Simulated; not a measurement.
Two G0W0 runs on HgS (Cinnabar).

The structure is trigonal, space group P3_221 (No. 154). Conventional cell: a = 4.145 Å, b = 4.145 Å, c = 9.496 Å, α = 90.00°, β = 90.00°, γ = 120.00°. Nearest to Hg lie 2 S at 2.37 Å. Nearest to S lie 2 Hg at 2.37 Å. Farther neighbours and most contacts between anions are not listed.

```cif
data_structure
_symmetry_space_group_name_H-M 'P 1'
_symmetry_Int_Tables_number 1
_cell_length_a 4.1450
_cell_length_b 4.1450
_cell_length_c 9.4960
_cell_angle_alpha 90.000
_cell_angle_beta 90.000
_cell_angle_gamma 120.000
_cell_volume 141.29
loop_
_atom_site_label
_atom_site_type_symbol
_atom_site_fract_x
_atom_site_fract_y
_atom_site_fract_z
_atom_site_occupancy
Hg1 Hg 0.71980 0.00000 0.66667 1
Hg2 Hg 0.00000 0.71980 0.33333 1
Hg3 Hg 0.28020 0.28020 0.00000 1
S4 S 0.48890 0.00000 0.16667 1
S5 S 0.00000 0.48890 0.83333 1
S6 S 0.51110 0.51110 0.50000 1
```

The cell and positions come from the Crystallography Open Database and are kept as given unless a step says otherwise. Spin-orbit coupling is left out unless a run names it. PAW set soft_2, made with PBE.

The first (start PBE, 6×6×2 mesh, 907 empty bands, screening to 200 eV; 1 × NVIDIA H100 80GB HBM3 (shared by 6 runs) with 3 threads of AMD EPYC 7R13 (Zen 3), shared host) gave, on its mesh: starting gap 1.45 eV, G0W0 gap 2.24 eV, RPA ε∞ (mean) 8.04, 2.7 min.

**Question.** The second changes empty bands from 907 to 421 and screening cutoff (eV) from 200.0 to 120. What does it give?

It gave: starting gap 1.45 eV, G0W0 gap 2.22 eV, RPA ε∞ (mean) 8.05, 41 s. The G0W0 gap moves by −0.01 eV, +0.00 eV from the start and −0.01 eV from the correction. Σc changes by +0.17 eV at the valence top and +0.16 eV at the conduction bottom, and Σx − Vxc between them by +0.00 eV.

Limits: not at the basis limit; no spin-orbit coupling.

[Paths, hosts, dates, memory and timing lines, banners, echoed tables and standing remarks are left out of the program output.]

[Logs are printed without paths, hosts, clocks, repeated set-up lines and the standing remarks that a program may print on its own settings, such as how far it seeks lower states.]

[Runs of the session that timed out or met a known fault of the program may be left out.]

[Cells called generated may have been cut or substituted from an entry of the Crystallography Open Database or the Materials Project.]

[Hosts, paths, dates, database ids (printed as entryN), source tags and the programs' standing remarks are cut or masked in the printed files.]
